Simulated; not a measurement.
**Phonon transport in PbS (Galena, Fm-3m)**

How well does the lattice of PbS (Galena) conduct heat?

What experiment has found for this phase:
- thermal conductivity 2.9 W/m/K near room temperature (given in “Combining the AFLOW GIBBS and Elastic Libraries to efficiently and robustly screen thermo-mechanical properties of solids”, 2017, arXiv:1611.05714)
- thermal conductivity 2.9 W/m/K near room temperature (given in “Predicting the lattice thermal conductivity of solids by solving the Boltzmann transport equation: AFLOW - AAPL an automated, accurate and efficient framework”, 2017, arXiv:1611.05481)

Program: an electronic-structure code. Level of theory: DFT LDA, scalar-relativistic, plane waves, PAW; PAW set soft_1, in the first sound run; inputs show where later runs differ. Results are calculated unless marked as measured.

The database entry behind the starting cell differs from later determinations by our own check (about 0.1 % short), so it need not match the best structure at ambient conditions.

### 1. Starting point

It takes space group Fm-3m (No. 225, cubic). The conventional cell has a = 5.931 Å, b = 5.931 Å, c = 5.931 Å, α = 90.00°, β = 90.00°, γ = 90.00°. Pb has 6 S at 2.97 Å nearest. Nearest to S lie 6 Pb at 2.97 Å. Farther neighbours and most contacts between anions are not listed.

### 2. Probe on a coarse mesh

A cheap single point shows whether the cell is a metal or an insulator and how far it is from rest; that sets the k-mesh and the occupations of what follows.

The input, input.yaml:

```yaml
crystal:
  lattice:
    - [0.0, 2.96575, 2.96575]
    - [2.96575, 0.0, 2.96575]
    - [2.96575, 2.96575, 0.0]
  atoms:
    - { symbol: Pb, position: [0.0, 0.0, 0.0] }
    - { symbol: S, position: [0.5, 0.5, 0.5] }
kpoints:
  mp_grid: { grid: [6, 6, 6] }
hamiltonian:
  xc: lda
  pseudopotentials: { kind: paw, paw: { folder: soft_1 }, xc_functional: pbe }
scf:
  occupations: { method: gaussian, width: 0.1 }
  lower_state_search: "off"
output:
  forces: true
  stress: true
  eigenvalues: true
```

Launch:

```
$ dft run input.yaml --threads 18 --pin off --max-ram 92160MiB --backend cuda --events-out ev --progress --plain --runs-dir out --max-vram 78GiB
```

Numbers of over 12 decimals in the logs are rounded to 6 here.

Output:

```text
Engine: dft, aarch64-unknown-linux-gnu
Pseudopotentials: kind: paw
Pseudopotential: Pb, paw, valence charge 14, recommended cutoff 420 eV (normal), soft_1/Pb.paw
Pseudopotential: S, paw, valence charge 6, recommended cutoff 420 eV (normal), soft_1/S.paw
Functional definition: SPW92
  exchange = slater_x
  correlation = pw_c
device memory: the entry about to start is reckoned to put 0.7 GiB on a device that reports 146.7 GiB free (of which the cap on the GPU budget leaves the run 78.0 GiB)
GPU FFT provider: cuFFT
GPU libraries: cuBLAS 13.8.1, cuFFT 12.4.0, cuSOLVER 12.3.2
GPU matrix products: emulated (plane waves: as basis.precision tells), large ones in fixed point in workspaces of 1.00 GiB
Crystal: 2 atoms, lattice volume = 52.172 Å³
Basis set: ecut = 420 eV, 965 PW (Γ)
Bands: 14, of which v1, the nominal top of the filled ones, is band 10 counted from 1 (9 counted from 0)
Symmetry: 48 space group operations
Space group: Fm-3m (ITA 225), of the structure as read, at distance tolerance 3.7e-5 Å
k-points: 16 of 216
Non-local potential: Pb, projectors of the file, l = 0: 2, l = 1: 2, l = 2: 2, l = 3: 1
Non-local potential: S, projectors of the file, l = 0: 2, l = 1: 2, l = 2: 1
PAW form: soft (Blöchl's): semilocal exchange-correlation on the pseudo side does not see the compensation charge
PAW frozen core: Pb, regenerated for the run's functional, and the local potential with it (the file was generated under x = pbe(κ = 0.804, μ = 0.219515), c = pbe(β = 0.066725))
PAW frozen core: S, regenerated for the run's functional, and the local potential with it (the file was generated under x = pbe(κ = 0.804, μ = 0.219515), c = pbe(β = 0.066725))
PAW one-centre angular grid: Pb, 590 points (default); XC on 64 Gauss nodes
PAW one-centre angular grid: S, 110 points (default); XC on 64 Gauss nodes
Initial density: superposition of atomic densities (chi_scale 0.1, normalization cell, long waves kept (reshape's long-wave potential 0.00 eV rms))
Initial wavefunctions: pseudopotential atomic-orbital guess
GPU buffer pool allocated for 27000 grid points (all kernels)
GPU transforms: local potential and band sums: pruned to the plane-wave sphere, on 30×30×30
Functional: x = slater, c = lda
SCF iter   1: F=—  HF=-12474.975974 eV  |F-HF|=—  |Δ(HF+E_count)|=         —  Δρ=2.78e-2  dr2=8.94e-1  ethr=3.10e-3  ⟨swp⟩=6.7  Hψ=1475  notcnv=0
preconditioner: auto → none  [insulator: Δε(μ)=0.628 eV  Ē_g=15.201 eV  σ=0.100 eV  W_gap=1.00  n_scr=14 (ndim 8)  ℏωp=23.0 eV  f_vac=0.000  D(μ)=0.00/eV (n_scr^D=0)  ε∞_Penn≈3.3]
SCF iter   2: F=—  HF=-12474.761997 eV  |F-HF|=—  |Δ(HF+E_count)|=   2.14e-1  Δρ=1.14e-2  dr2=1.30e-1  ethr=3.10e-3  ⟨swp⟩=2.1  Hψ=413  notcnv=0
SCF iter   3: F=—  HF=-12474.727034 eV  |F-HF|=—  |Δ(HF+E_count)|=   3.50e-2  Δρ=1.58e-3  dr2=1.04e-3  ethr=6.52e-4  ⟨swp⟩=2.2  Hψ=324  notcnv=0
SCF iter   4: F=—  HF=-12474.726993 eV  |F-HF|=—  |Δ(HF+E_count)|=   4.09e-5  Δρ=3.74e-4  dr2=3.76e-5  ethr=5.18e-6  ⟨swp⟩=2.0  Hψ=490  notcnv=0
SCF iter   5: F=—  HF=-12474.726985 eV  |F-HF|=—  |Δ(HF+E_count)|=   8.65e-6  Δρ=9.51e-5  dr2=1.72e-6  ethr=1.88e-7  ⟨swp⟩=2.1  Hψ=376  notcnv=0
SCF iter   6: F=—  HF=-12474.726985 eV  |F-HF|=—  |Δ(HF+E_count)|=   1.77e-7  Δρ=1.44e-5  dr2=1.69e-7  ethr=5.00e-10  ⟨swp⟩=8.0  Hψ=1280  notcnv=0
SCF iter   7: F=-12474.726985 eV  HF=-12474.726985 eV  |F-HF|=1.38e-9  |Δ(HF+E_count)|=   6.56e-8  Δρ=1.82e-6  dr2=1.76e-9  ethr=5.00e-10  ⟨swp⟩=4.9  Hψ=791  notcnv=0
SCF 1 converged in 7 iterations: F = -12474.726985 eV  dr2 = 1.76e-9
  greatest PAW one-centre occupation: 0.982 electrons in one spin orbital (limit 2), on the Pb atom at site 0 (counted from 0), in its partial waves of l = 2
SCF converged after 7 iterations
Free energy (F): -12474.726985 eV
Harris-Foulkes:  -12474.726985 eV  (|F-HF|=1.38e-9)
Internal energy: -12474.726486 eV  (E = F + TS)
E sigma→0 (E₀):  -12474.726735 eV
Entropy (-TS):   -0.000499 eV (-0.249 meV/atom)
Fermi energy:    8.342203 eV
--- Per-component energies (eV) ---
  E_band       = -58.359560
  E_kinetic    = 397.268521
  E_local      = -1193.130176  (includes V_loc(G=0)·N_el)
  E_nonlocal   = 344.807669
  E_hartree    = 446.337251
  E_xc         = -293.092462
  E_vxc        = -222.284246  (∫ρ·V_xc dr)
  E_paw        = -10663.636454  (= ΣΔE_a)
  E_vpaw       = -277.696884  (= ΣTr[D̂ρ^β])
  E_aug_tail   = -0.000006  (compensation charges beyond the density's cutoff)
  E_ewald      = -1513.356403
  E_core_change = 0.075574  (= ΣΔE_core)
  E_smearing   = -0.000499  (= −TS)
  E_closure    = 0.000000  (closes the sum)
  Σ components = -12474.726985   (vs F -12474.726985, Δ=0.00e0)
--- Forces (eV/Å), atoms counted from 1 ---
  atom   1  Pb    -0.00000000     0.00000000     0.00000000
  atom   2  S     -0.00000000    -0.00000000     0.00000000
  max |Σ_I F_I| component: 5.95e-25 eV/Å
--- Stress (GPa, compression-positive) ---
       -2.633396      -0.000000      -0.000000
       -0.000000      -2.633396       0.000000
       -0.000000      -0.000000      -2.633396
  P = ⅓ Tr σ = -2.6334 GPa (-26.334 kbar)
--- Band table (eV; the first three rows and the last of 16) ---
  k-point 0: bands = [... 6 lower, 2.1076, 6.0962, 6.0962, 6.0962, 13.3198, 13.3198, 13.3198, 14.8823]
  k-point 1: bands = [... 6 lower, 1.3699, 6.1718, 6.1718, 6.6210, 11.5280, 12.1412, 12.1412, 14.7867]
  k-point 2: bands = [... 6 lower, 0.0211, 6.3689, 6.3689, 7.4733, 9.5959, 10.6841, 10.6841, 15.4653]
  k-point 15: bands = [... 6 lower, 0.3235, 3.3767, 4.2534, 6.4387, 11.2930, 12.3997, 13.2455, 14.9964]
```

Run time: 1.2 s. Hardware: 1 × NVIDIA GB200 with 18 threads of Arm Neoverse V2, shared host; peak memory 1 GiB.

The column dr2 measures how far the density is from self-consistency, as an energy; F and HF (Harris–Foulkes) agree once it is small.

Numbers from this step:

```yaml
pressure: -2.633 GPa
volume_per_atom: 26.09 Å³/atom
gap_on_the_k_mesh: 0.2394 eV
```

The start is under -2.6 GPa at this level and looks like an insulator or semiconductor on this mesh.

### 3. Finding the static equilibrium

The vibrations must be taken about the equilibrium of this functional, not about the starting cell, so the structure is relaxed.

input.yaml, the sections that differ from step 2:

```yaml
kpoints:
  mp_grid: { grid: [10, 10, 10] }
scf:
  occupations: { method: gaussian, width: 0.01 }
  lower_state_search: "off"
relax:
  adjacent_minimum: "off"
  f_tol: 0.005
  max_steps: 80
  cell: { stress_tol: 0.05 }
# crystal, hamiltonian, output: as in step 2
```

Output:

```text
[...]
Crystal: 2 atoms, lattice volume = 52.172 Å³
Basis set: ecut = 420 eV, 965 PW (Γ)
Bands: 14, of which v1, the nominal top of the filled ones, is band 10 counted from 1 (9 counted from 0)
Symmetry: 48 space group operations
[...]
k-points: 47 of 1000
[...]
SCF iter   1: F=—  HF=-12474.974780 eV  |F-HF|=—  |Δ(HF+E_count)|=         —  Δρ=2.79e-2  dr2=8.98e-1  ethr=3.10e-3  ⟨swp⟩=7.1  Hψ=4415  notcnv=0
[...]
SCF iter   2: F=—  HF=-12474.759159 eV  |F-HF|=—  |Δ(HF+E_count)|=   2.16e-1  Δρ=1.14e-2  dr2=1.31e-1  ethr=3.10e-3  ⟨swp⟩=2.2  Hψ=1223  notcnv=0
[...]
SCF iter   7: F=-12474.724226 eV  HF=-12474.724226 eV  |F-HF|=6.18e-11  |Δ(HF+E_count)|=   3.63e-8  Δρ=7.81e-7  dr2=1.42e-10  ethr=5.00e-10  ⟨swp⟩=5.4  Hψ=2822  notcnv=0
SCF 1 converged in 7 iterations: F = -12474.724226 eV  dr2 = 1.42e-10
[...]
relax step   1: F+E_penalty+E_count = -12474.72422609 eV  Δ(F+E_penalty+E_count) = +0.000e0 eV  max|allowed force component| = 4.631e-26 eV/Å  Δτ_max = 0.0000 Å  P = -2.577 GPa  Ω = 52.172 Å³  (7 SCF iters, dr2 threshold 1.00e-7 eV, accepted)
[...]
Crystal: 2 atoms, lattice volume = 48.569 Å³
Basis set: ecut = 420 eV, 941 PW (Γ)
[...]
iter 1 solved again at ethr=9.21e-6 eV; its pass at ethr=3.10e-3 eV (dr2=1.84e-3 eV) is discarded
[...]
SCF iter   2: F=—  HF=-12474.735626 eV  |F-HF|=—  |Δ(HF+E_count)|=   3.00e-4  Δρ=7.57e-4  dr2=2.88e-4  ethr=8.11e-6  ⟨swp⟩=1.8  Hψ=746  notcnv=0
[...]
SCF iter   6: F=-12474.735586 eV  HF=-12474.735586 eV  |F-HF|=3.64e-11  |Δ(HF+E_count)|=   1.10e-9  Δρ=2.78e-7  dr2=4.48e-11  ethr=4.68e-11  ⟨swp⟩=2.0  Hψ=2220  notcnv=0
SCF 2 converged in 6 iterations: F = -12474.735586 eV  dr2 = 4.48e-11
relax step   2: F+E_penalty+E_count = -12474.73558648 eV  Δ(F+E_penalty+E_count) = -1.136e-2 eV  max|allowed force component| = 1.643e-25 eV/Å  Δτ_max = 0.0000 Å  P = +1.837 GPa  Ω = 48.569 Å³  energy of the carried Pulay correction = +7.280e-4 eV  (6 SCF iters, dr2 threshold 2.00e-7 eV, accepted)
[...]
Crystal: 2 atoms, lattice volume = 50.006 Å³
[...]
SCF iter   6: F=-12474.743166 eV  HF=-12474.743166 eV  |F-HF|=1.09e-11  |Δ(HF+E_count)|=  2.38e-10  Δρ=3.22e-7  dr2=2.89e-11  ethr=6.25e-12  ⟨swp⟩=2.0  Hψ=2006  notcnv=0
SCF 3 converged in 6 iterations: F = -12474.743166 eV  dr2 = 2.89e-11
relax step   3: F+E_penalty+E_count = -12474.74316591 eV  Δ(F+E_penalty+E_count) = -7.579e-3 eV  max|allowed force component| = 2.585e-25 eV/Å  Δτ_max = 0.0000 Å  P = -0.065 GPa  Ω = 50.006 Å³  energy of the carried Pulay correction = +4.315e-4 eV  (6 SCF iters, dr2 threshold 2.00e-7 eV, accepted)
[...]
relax step   4: F+E_penalty+E_count = -12474.74318646 eV  Δ(F+E_penalty+E_count) = -2.055e-5 eV  max|allowed force component| = 1.896e-25 eV/Å  Δτ_max = 0.0000 Å  P = +0.001 GPa  Ω = 49.955 Å³  energy of the carried Pulay correction = +4.418e-4 eV  (6 SCF iters, dr2 threshold 1.07e-8 eV, accepted)
[...]
SCF iter   1: F=—  HF=-12474.742723 eV  |F-HF|=—  |Δ(HF+E_count)|=         —  Δρ=6.66e-5  dr2=3.43e-7  ethr=2.51e-7  ⟨swp⟩=4.0  Hψ=6716  notcnv=0
[...]
SCF iter   2: F=—  HF=-12474.742767 eV  |F-HF|=—  |Δ(HF+E_count)|=   4.31e-5  Δρ=3.17e-5  dr2=6.55e-8  ethr=1.71e-9  ⟨swp⟩=2.1  Hψ=1087  notcnv=0
[...]
SCF iter   6: F=-12474.742767 eV  HF=-12474.742767 eV  |F-HF|=1.82e-12  |Δ(HF+E_count)|=  1.82e-12  Δρ=9.39e-9  dr2=5.73e-14  ethr=1.00e-12  ⟨swp⟩=4.9  Hψ=2716  notcnv=0
SCF 5 converged in 6 iterations: F = -12474.742767 eV  dr2 = 5.73e-14
relax step   5: F+E_penalty+E_count = -12474.74276666 eV  Δ(F+E_penalty+E_count) = +4.198e-4 eV  max|allowed force component| = 1.998e-28 eV/Å  Δτ_max = 0.0000 Å  P = -0.003 GPa  Ω = 49.955 Å³  stress off target by 3.25e-3 GPa  SCF on the basis re-selected at this cell (its energy is not comparable with the rows above)  (6 SCF iters)
basis re-selected at this cell: Δ(F+E_penalty+E_count) = +4.198e-4 eV, ΔP = -0.004 GPa vs the last step (what re-selecting the basis moved, of the pressure what is left beyond the Pulay correction that the steps carried, after the strain that the cell walked since its last selection, with what the two solves' SCF thresholds leave and, on support functions, any second-order correction that the steps lacked; it is no m [...]
SCF converged after 6 iterations
Free energy (F): -12474.742767 eV
[...]
Internal energy: -12474.742767 eV  (E = F + TS)
E sigma→0 (E₀):  -12474.742767 eV
Fermi energy:    9.020118 eV
[...]
--- Stress (GPa, compression-positive) ---
       -0.003248      -0.000000      -0.000000
       -0.000000      -0.003248      -0.000000
       -0.000000      -0.000000      -0.003248
  P = ⅓ Tr σ = -0.0032 GPa (-0.032 kbar)
--- Band table (eV; the first three rows and the last of 47) ---
  k-point 0: bands = [... 6 lower, 2.8976, 6.5877, 6.5877, 6.5877, 14.1542, 14.1542, 14.1542, 15.4778]
  k-point 1: bands = [... 6 lower, 2.5500, 6.6178, 6.6178, 6.8512, 13.1976, 13.5552, 13.5552, 15.4597]
  k-point 2: bands = [... 6 lower, 1.7491, 6.7057, 6.7057, 7.4063, 11.7931, 12.5181, 12.5181, 15.4660]
  k-point 46: bands = [... 6 lower, 0.7649, 3.8822, 4.4495, 7.4867, 11.4212, 13.2152, 13.8316, 16.2788]
--- Relaxed structure (4 steps of the walk, 4 accepted, 1 SCFs on fresh bases) ---
  F+E_penalty+E_count = -12474.74276666 eV   max|allowed force component| = 1.998e-28 eV/Å   (the final SCF, on the basis selected at the relaxed cell)
  cell:  # Å, volume = 49.9553 Å³
    - [0, 2.923147, 2.923147]
    - [2.923147, 0, 2.923147]
    - [2.923147, 2.923147, 0]
  atoms:
    - { symbol: Pb, position: [0, 0, 0] }
    - { symbol: S, position: [0.5, 0.5, 0.5] }
```

It took 6 s on 1 × NVIDIA GB200 with 18 threads; peak memory 1.1 GiB; 13 s of CPU time.

Relaxation path:

```
step  energy less that of the first step (eV)  largest force component (eV/Å)  pressure (GPa)  volume (Å³)
   1                                   0.0000                          0.0000           -2.58        52.17
   2                                  -0.0114                          0.0000            1.84        48.57
   3                                  -0.0189                          0.0000           -0.07        50.01
   4                                  -0.0190                          0.0000            0.00        49.96
  5*                                  -0.0185                          0.0000            0.00        49.96
```

Relaxation steps marked * repeat the geometry before them on a plane-wave basis chosen anew for their cell, so energy and pressure can jump there.

The run keeps the 48 symmetry operations that it works with, so distortions that break them were not tested.

```csv
"conventional cell, symmetrised",before,after,change
a (Å),5.931,5.846,-1.4 %
b (Å),5.931,5.846,-1.4 %
c (Å),5.931,5.846,-1.4 %
volume (Å³/atom),26.09,24.98,-4.2 %
```

The relaxed structure:

```cif
data_structure
_symmetry_space_group_name_H-M 'P 1'
_symmetry_Int_Tables_number 1
_cell_length_a 4.1340
_cell_length_b 4.1340
_cell_length_c 4.1340
_cell_angle_alpha 60.000
_cell_angle_beta 60.000
_cell_angle_gamma 60.000
_cell_volume 49.96
loop_
_atom_site_label
_atom_site_type_symbol
_atom_site_fract_x
_atom_site_fract_y
_atom_site_fract_z
_atom_site_occupancy
Pb1 Pb 0.00000 0.00000 0.00000 1
S2 S 0.50000 0.50000 0.50000 1
```

Numbers from this step:

```
pressure          : -0.003248 GPa
volume per atom   : 24.98 Å³/atom
gap on the k-mesh : 0.07230 eV
```

The relaxation ends with a pressure of 0.00 GPa.

### 4. Tight relaxation

The relaxation is repeated with tighter thresholds on force and stress, since phonons are sensitive to what is left; a change of mesh or smearing in the input moves the cell too.

input.yaml, the sections that differ from step 3:

```yaml
crystal:
  lattice:
    - [0.0, 2.9231465012, 2.9231465012]
    - [2.9231465012, 0.0, 2.9231465012]
    - [2.9231465012, 2.9231465012, 0.0]
  atoms:
    - { symbol: Pb, position: [0.0, 0.0, 0.0] }
    - { symbol: S, position: [0.5, 0.5, 0.5] }
kpoints:
  mp_grid: { grid: [12, 12, 12] }
relax:
  adjacent_minimum: "off"
  f_tol: 0.001
  max_steps: 60
  cell: { stress_tol: 0.01 }
# hamiltonian, scf, output: as in step 3
```

Output:

```text
[...]
GPU FFT provider: cuFFT
GPU libraries: cuBLAS 13.8.1, cuFFT 12.4.0, cuSOLVER 12.3.2
[...]
Crystal: 2 atoms, lattice volume = 49.955 Å³
Basis set: ecut = 420 eV, 941 PW (Γ)
Bands: 14, of which v1, the nominal top of the filled ones, is band 10 counted from 1 (9 counted from 0)
Symmetry: 48 space group operations
[...]
k-points: 72 of 1728
[...]
k-point 71: bands = [... 6 lower, 0.7003, 4.1554, 4.1554, 7.8581, 10.9790, 13.5209, 13.5209, 17.0726]
--- Relaxed structure (1 steps of the walk, 1 accepted, 1 SCFs on fresh bases) ---
[...]
cell:  # Å, volume = 49.9553 Å³
    - [0.0, 2.9231465012, 2.9231465012]
    - [2.9231465012, 0.0, 2.9231465012]
    - [2.9231465012, 2.9231465012, 0.0]
  atoms:
    - { symbol: Pb, position: [0.0, 0.0, 0.0] }
    - { symbol: S, position: [0.500000, 0.500000, 0.500000] }
[key lines of the parts left out:]
SCF converged after 9 iterations
Free energy (F): -12474.742618 eV
Fermi energy:    9.020207 eV
P = ⅓ Tr σ = -0.0018 GPa (-0.018 kbar)
```

Wall time 2.2 s (1 × NVIDIA GB200 with 18 threads); peak memory 1.1 GiB.

Little changed from the start: no atom moved by 0.005 Å and no cell edge by 0.1 %.

This step gave:

```
pressure          : -0.001838 GPa
gap on the k-mesh : 0.07218 eV
```

The residual pressure is -0.0018 GPa, small enough for phonons.

### 5. An input with a fault

This input was changed on purpose, to see how the program answers.

input.yaml, the sections that differ from step 4:

```yaml
kpoints:
  mp_grid: { grid: [14, 14, 14] }
scf:
  occupations: { method: gaussian, width: 0.01 }
  lower_state_search: "off"
  max_iter: 80
output:
  eigenvalues: true
phonons:
  supercell: [2, 2, 2]
  dielectric: false
  lattice_thermal_conductivity:
    qmesh: [9, 9, 9]
    temperatures: [300]
    isotope_mass_variance:
      - { species: Pb, variance: 1.944e-05 }
      - { species: S, variance: 0.0001651 }
# crystal, hamiltonian: as in step 4
# relax: removed
```

Output:

```text
Error: invalid value for `phonons.lattice_thermal_conductivity`: set without third_order — the Boltzmann solve scatters phonons through the third-order force constants, which that block's batch computes; add phonons.third_order (supercell and pair_cutoff), or remove lattice_thermal_conductivity
```

The job ended after 0.02 s (18 threads; peak memory 0.035 GiB).

The program refused the input before any cycle.

The program's message: “Error: invalid value for `phonons.lattice_thermal_conductivity`: set without third_order — the Boltzmann solve scatters phonons through the third-order force constants, which that block's batch comput …”

The fault put into the input: a conductivity without third-order constants.

[end of part 1 of 2]

[Logs are printed without paths, hosts, clocks, repeated set-up lines and the standing remarks that a program may print on its own settings, such as how far it seeks lower states.]

[Hosts, paths, dates, database ids (printed as entryN), source tags and the programs' standing remarks are cut or masked in the printed files.]

[A step with changed settings may run another functional than the one named; its input shows which.]
